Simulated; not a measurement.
## ZnS (F-43m):P_S, thermodynamic levels from a 54-atom cell

Charge states of P_S in ZnS (F-43m), set against the band edges. Model: a cell of 54 host atoms with 1 S taken out and 1 P put in.

Method: place-levels on r2SCAN runs: charge-transition levels and formation energies with image-charge correction and potential alignment at the atomic sites; PAW set soft_1.

Experimental background.

“Electronic, vibrational, and thermodynamic properties of ZnS (zincblende and rocksalt structure)” (2009, arxiv:0911.5022) quotes from earlier work for ZnS, zincblende (literature value, sample not described, 19 K): band gap (direct gap E0 at Gamma) 3.85 eV [literature value at 19 K; includes electron-phonon renormalization, which the paper puts …].

### Step 1. The structure

The cell holds 54 atoms: 27 Zn, 26 S and 1 P. Cell: a = 11.435 Å, b = 11.435 Å, c = 11.435 Å, α = 60.0°, β = 60.0°, γ = 60.0°. It derives from ZnS (space group F-43m). Nearest the centre at fractional (0.250, 0.583, 0.583): P10 at 0.00 Å, Zn35 at 2.33 Å, Zn17 at 2.33 Å, Zn29 at 2.33 Å, Zn33 at 2.33 Å, S16 at 3.81 Å, S12 at 3.81 Å, S52 at 3.81 Å.

Screening for the image-charge correction: ε∞ = 6.09, ε0 = 9.21, computed on the host (DFPT, PBEsol, on the r2SCAN cell), and a cell off the functional's own equilibrium shifts the ionic part.

The cell's shortest repeat is 11.4 Å.

### Step 2. The runs of each charge state

A transition level is the Fermi level at which two charge states cost the same, so each charge needs its own total energy, at its own relaxed structure.

Random displacements of about 0.05 Å break the site symmetry at the start, so that the relaxation can reach a distorted minimum if there is one. Forces are taken at one point at (¼, ¼, ¼). The cell holds 1 electron more than the neutral one, with a uniform background that keeps it neutral on the whole.

The sampling was tested on the host first: at the k-points planned (1x1x1 shifted 0.25 0.25 0.25) its energy lies 0.049 eV an atom from the dense-mesh value, so the final energies take a denser sampling.

One of the inputs; charge, spin and start change from state to state.

Contents of qm1.relax/input.yaml:

```yaml
crystal:
  lattice:
    - [0.0, 8.08548368, 8.08548368]
    - [8.08548368, 0.0, 8.08548368]
    - [8.08548368, 8.08548368, 0.0]
  atoms:
    - { symbol: Zn, position: [0.0, 0.0, 0.0] }
    - { symbol: S, position: [0.25, 0.25, 0.25] }
[... 1 atom line left out ...]
    - { symbol: S, position: [0.25, 0.25, 0.58333333] }
    - { symbol: Zn, position: [0.0, 0.0, 0.66666667] }
    - { symbol: S, position: [0.25, 0.25, 0.91666667] }
[... 1 atom line left out ...]
    - { symbol: S, position: [0.25, 0.58333333, 0.25] }
[... 1 atom line left out ...]
    - { symbol: P, position: [0.25, 0.58333333, 0.58333333] }
[... 1 atom line left out ...]
    - { symbol: S, position: [0.25, 0.58333333, 0.91666667] }
    - { symbol: Zn, position: [0.0, 0.66666667, 0.0] }
    - { symbol: S, position: [0.25, 0.91666667, 0.25] }
[... 1 atom line left out ...]
    - { symbol: S, position: [0.25, 0.91666667, 0.58333333] }
    - { symbol: Zn, position: [0.0, 0.66666667, 0.66666667] }
[... 4 atom lines left out ...]
    - { symbol: S, position: [0.58333333, 0.25, 0.58333333] }
[... 2 atom lines left out ...]
    - { symbol: Zn, position: [0.33333333, 0.33333333, 0.0] }
    - { symbol: S, position: [0.58333333, 0.58333333, 0.25] }
[... 1 atom line left out ...]
    - { symbol: S, position: [0.58333333, 0.58333333, 0.58333333] }
    - { symbol: Zn, position: [0.33333333, 0.33333333, 0.66666667] }
[... 3 atom lines left out ...]
    - { symbol: Zn, position: [0.33333333, 0.66666667, 0.33333333] }
[... 1 atom line left out ...]
    - { symbol: Zn, position: [0.33333333, 0.66666667, 0.66666667] }
[... 10 atom lines left out ...]
    - { symbol: S, position: [0.91666667, 0.58333333, 0.58333333] }
[... 1 atom line left out ...]
    - { symbol: S, position: [0.91666667, 0.58333333, 0.91666667] }
[... 3 atom lines left out ...]
    - { symbol: S, position: [0.91666667, 0.91666667, 0.58333333] }
[... 1 atom line left out ...]
    - { symbol: S, position: [0.91666667, 0.91666667, 0.91666667] }
  host:
    repeats: [3, 3, 3]
    atoms:
      - { symbol: Zn, position: [0.0, 0.0, 0.0] }
      - { symbol: S, position: [0.75, 0.75, 0.75] }
total_charge: -1
basis:
  ecutwfc: 500
  xc_grid: 2
hamiltonian:
  xc: r2scan
  pseudopotentials: { kind: paw, paw: { folder: soft_1 } }
kpoints:
  mp_grid: { grid: [1, 1, 1], shift: [0.25, 0.25, 0.25] }
scf:
  occupations: { method: fixed }
  max_iter: 60
output:
  forces: true
  charged_corrections:
    epsilon: 6.09
    static_epsilon: 9.21
    defect_position: [0.25, 0.583333, 0.583333]
relax:
  f_tol: 0.02
  max_steps: 80
  random_displacement: { amplitude: 0.05, seed: 5975 }
checkpoint:
  write: "../qm1.relax.run"
  compress: false
  write_wavefunctions: true
  write_every: 100000
```

The run is started by

```bash
$ dft run input.yaml --threads 4 --pin off --max-ram 15073MiB --backend cpu --events-out ev --progress --plain --runs-dir out
```

Defect states can disperse in a cell of this size, so the energy is taken again at a 2×2×2 shifted mesh, on the relaxed structure.

The run of this state that the levels use, under r2SCAN:

Contents of qm1.point/input.yaml:

```yaml
crystal:
  checkpoint: "../qm1.relax.run"
  host: checkpoint
total_charge: -1
basis:
  ecutwfc: 500
  xc_grid: 2
hamiltonian:
  xc: r2scan
  pseudopotentials: { kind: paw, paw: { folder: soft_1 } }
kpoints:
  mp_grid: { grid: [2, 2, 2], shift: [0.5, 0.5, 0.5] }
scf:
  occupations: { method: fermi_dirac, width: 0.01 }
  max_iter: 60
output:
  forces: true
  eigenvalues: true
  charged_corrections:
    epsilon: 6.09
    static_epsilon: 9.21
    defect_position: [0.25, 0.583333, 0.583333]
  eigenstates: { localisation: true }
  populations: true
  band_densities: [{ bands: [v1, v1] }, { bands: [c1, c1] }]
  write_density: true
  write_potential: true
  volumetric_format: npy
  elf: true
checkpoint:
  read: "../qm1.relax.run"
  write: "../qm1.point.run"
  compress: false
  write_wavefunctions: false
  write_every: 100000
```

Relaxations under r2SCAN at one point at (¼, ¼, ¼); times on 4 threads of Arm Neoverse V1, shared host:

```
charge  moment (μB)  occupations    outcome  steps  largest displacement against the far atoms (Å)     time
    −1            0        fixed  converged      4                                            0.09  2.4 min
     0            1        fixed  converged      6                                            0.09   10 min
    +1            0        fixed  converged     16                                            0.10   14 min
    +1            2        fixed  converged      7                                            0.07  8.6 min
```

Single points under r2SCAN at a 2×2×2 shifted mesh; times on 4 threads of Arm Neoverse V1, shared host:

```csv
charge,moment (μB),occupations,outcome,time
−1,0,fermi-dirac,converged,3.7 min
0,1,fermi-dirac,converged,8.7 min
+1,0,fermi-dirac,converged,3.9 min
+1,2,fermi-dirac,converged,8.4 min
```

Distances (Å) from P10 to the nearest atoms after relaxation with r2SCAN:

```
charge  moment (μB)       1.       2.       3.       4.      5.      6.
    −1            0  Zn 2.25  Zn 2.26  Zn 2.26  Zn 2.26  S 3.81  S 3.81
     0            1  Zn 2.28  Zn 2.30  Zn 2.30  Zn 2.41  S 3.75  S 3.75
    +1            0  Zn 2.27  Zn 2.29  Zn 2.32  Zn 2.42  S 3.75  S 3.75
    +1            2  Zn 2.29  Zn 2.39  Zn 2.40  Zn 2.40  S 3.80  S 3.80
```

### Step 3. Placing the levels, r2SCAN

A charged cell interacts with its images and the background, and its potential has another zero than the host's. place-levels removes the first by a point-charge model, screened by the static dielectric constant since the ions have relaxed around the charge, and the second by comparing potentials at atoms far from the defect.

The host is a run of the defect-free crystal in the same cutoffs, grids and k-points, so that basis and sampling errors cancel in part in the differences. The host is run in a cell of 2 atoms on a matching mesh. Its band edges are searched through the zone by a band path, so the gap is smaller than, or equal to, that on the mesh. Chemical potentials are energies per atom of S (S12 rings, Pnnm, not the stable S8 form) and P (black phosphorus), run with the same functional and cutoff.

Contents of levels.point.yaml:

```yaml
host:
  run: host.point.run
states: [qm1.point.run, q0_M1.point.run, qp1.point.run, qp1_M2.point.run]
geometry_from:
  qm1.point.run: qm1.relax.run
  q0_M1.point.run: q0_M1.relax.run
  qp1.point.run: qp1.relax.run
  qp1_M2.point.run: qp1_M2.relax.run
  host.point.run: host.relax.run
chemical_potentials:
  S:
    energy: -905.804739
    dataset: "<sha256 of the dataset>"
  P:
    energy: -759.166194
    dataset: "<sha256 of the dataset>"
epsilon: 6.09
static_epsilon: 9.21
vertical:
  - { from: qm1.point.run, to: qm1.point_neutral.run }
  - { from: qp1.point.run, to: qp1.point_neutral.run }
  - { from: qp1_M2.point.run, to: qp1_M2.point_neutral.run }
```

The run is started by

```bash
$ dft place-levels levels.point.yaml -- --threads 4 --pin off --max-ram 15073MiB
```

Numbers of over 12 decimals in the logs are rounded to 6 here.

The program printed:

```text
[... repeated set-up lines and file paths are left out, and long positions are rounded to six places ...]
(+1/0) 0.001 eV beneath the valence edge (-0.075 eV without the band-filling correction), in the valence band
(0/-1) 0.499 eV above the valence edge, 2.197 eV under the conduction edge
formation energy of charge +1: +2.735 eV with the Fermi level at the valence edge
formation energy of charge 0: +2.735 eV with the Fermi level at the valence edge
formation energy of charge -1: +3.234 eV with the Fermi level at the valence edge
vertical -1 to 0: no energy, since no alignment is typed
  the change from vertical[0].from (qm1.point.run) to vertical[0].to (qm1.point_neutral.run): by its potential at epsilon 6.09 it stands at 0.252 0.586 0.586, with an rms radius of about 3.0 Å (1.8 1.8 1.8 Å across the planes of the cell's vectors); [...]
vertical +1 to 0: no energy, since no alignment is typed
  the change from vertical[1].from (qp1.point.run) to vertical[1].to (qp1.point_neutral.run): by its spins about the atoms it stands at 0.254 0.593 0.593, with an rms radius of about 3.4 Å (2.2 1.8 1.8 Å across the planes of the cell's vectors); [...]
vertical +1 to 0: no energy, since no alignment is typed
  the change from vertical[2].from (qp1_M2.point.run) to vertical[2].to (qp1_M2.point_neutral.run): by its potential at epsilon 6.09 it stands at 0.269 0.603 0.604, with an rms radius of about 2.7 Å (1.6 1.6 1.5 Å across the planes of the cell's vectors); [...]
  edges by r2scan, gap 2.696 eV; the host is sampled to repeats of 22.87 Å
  the defect's cells are sampled to repeats of 22.87 Å, like sampling
  charge +1: -114159.3507 eV with its correction of +0.090 eV, at epsilon 9.21, aligned at sites: -0.1312 eV, mean over 19 atomic sites at or beyond 5.72 Å from the defect at [0.2500, 0.5833, 0.5833], with -0.000011 for the charge's moments and without [...]
  states[2] (qp1.point.run): levels filled in part (TS 0.003 eV): its energy is of no whole electron's
  charge 0: +0.000 eV for its dipole among its images, +0.000 omitted
  charge -1: -114147.7430 eV with its correction of +0.218 eV, at epsilon 9.21, aligned at sites: +0.0033 eV, mean over 19 atomic sites at or beyond 5.72 Å from the defect at [0.2500, 0.5833, 0.5833], with +0.000000 for the charge's moments and without [...]
  charge +1: states[3] (qp1_M2.point.run) stands 0.040 eV higher, with a moment of 2.00 μB against 0.00
  of states[2] (qp1.point.run): it parts from the run at its places by a charge that spreads by about 2.2 Å along one vector (1.6 Å or more is wide), by the spins about the atoms, where the cell does not tell a trapped carrier from a band state. [...]
  of states[1] (q0_M1.point.run): stability_check_not_made
  of states[0] (qm1.point.run): it parts from the run at its places by a charge that spreads by about 1.8 Å along one vector (1.6 Å or more is wide), by its potential at epsilon 6.09, taken for that of held ions (one typed too small widens it), where the cell [...]
  of states[3] (qp1_M2.point.run): its alignment with the host at atomic sites is doubtful: the mean over the far sites moves by -0.1116 eV from their farther parts to their nearer, more than 0.05 eV. [...]
  of vertical[0].from (qm1.point.run): it parts from the run at its places by a charge that spreads by about 1.8 Å along one vector (1.6 Å or more is wide), by its potential at epsilon 6.09, taken for that of held ions (one typed too small widens it), where [...]
  vertical[0].to (qm1.point_neutral.run): levels filled in part (TS 0.005 eV): its energy is of no whole electron's
  of vertical[0].to (qm1.point_neutral.run): stability_check_not_made
  vertical[1].from (qp1.point.run): levels filled in part (TS 0.003 eV): its energy is of no whole electron's
  of vertical[1].from (qp1.point.run): it parts from the run at its places by a charge that spreads by about 2.2 Å along one vector (1.6 Å or more is wide), by the spins about the atoms, where the cell does not tell a trapped carrier from a band state. [...]
  of vertical[1].to (qp1.point_neutral.run): stability_check_not_made
  of vertical[2].from (qp1_M2.point.run): its sublattices stand up to 0.0052 Å off the host's, which by the two runs' forces adds about +0.01 eV to its energy against the host's, and moves the band edges: relax the crystal first, and build the cells on it; [...]
  vertical[2].to (qp1_M2.point_neutral.run): levels filled in part (TS 0.004 eV): its energy is of no whole electron's
  of vertical[2].to (qp1_M2.point_neutral.run): it set out from the moments of a save, which an earlier run chose (saved_moments_taken); stability_check_not_made
```

Run time: 0.52 s. Hardware: 4 threads of Arm Neoverse V1, shared host.

[end of part 1 of 2]

[Logs are printed without paths, hosts, clocks, repeated set-up lines and the standing remarks that a program may print on its own settings, such as how far it seeks lower states.]

[Hosts, paths, dates, database ids (printed as entryN), source tags and the programs' standing remarks are cut or masked in the printed files.]

[Where a table of states has a column of steps, it counts the stored structures, which are thinned; the runs took as many ionic steps or more.]

[A defect's name tells the site on which it was built; relaxed atoms can leave that site.]

[For some hosts the program warned that the k-mesh of the response run may be too coarse for force constants and the static dielectric constant; such warnings are not shown here.]
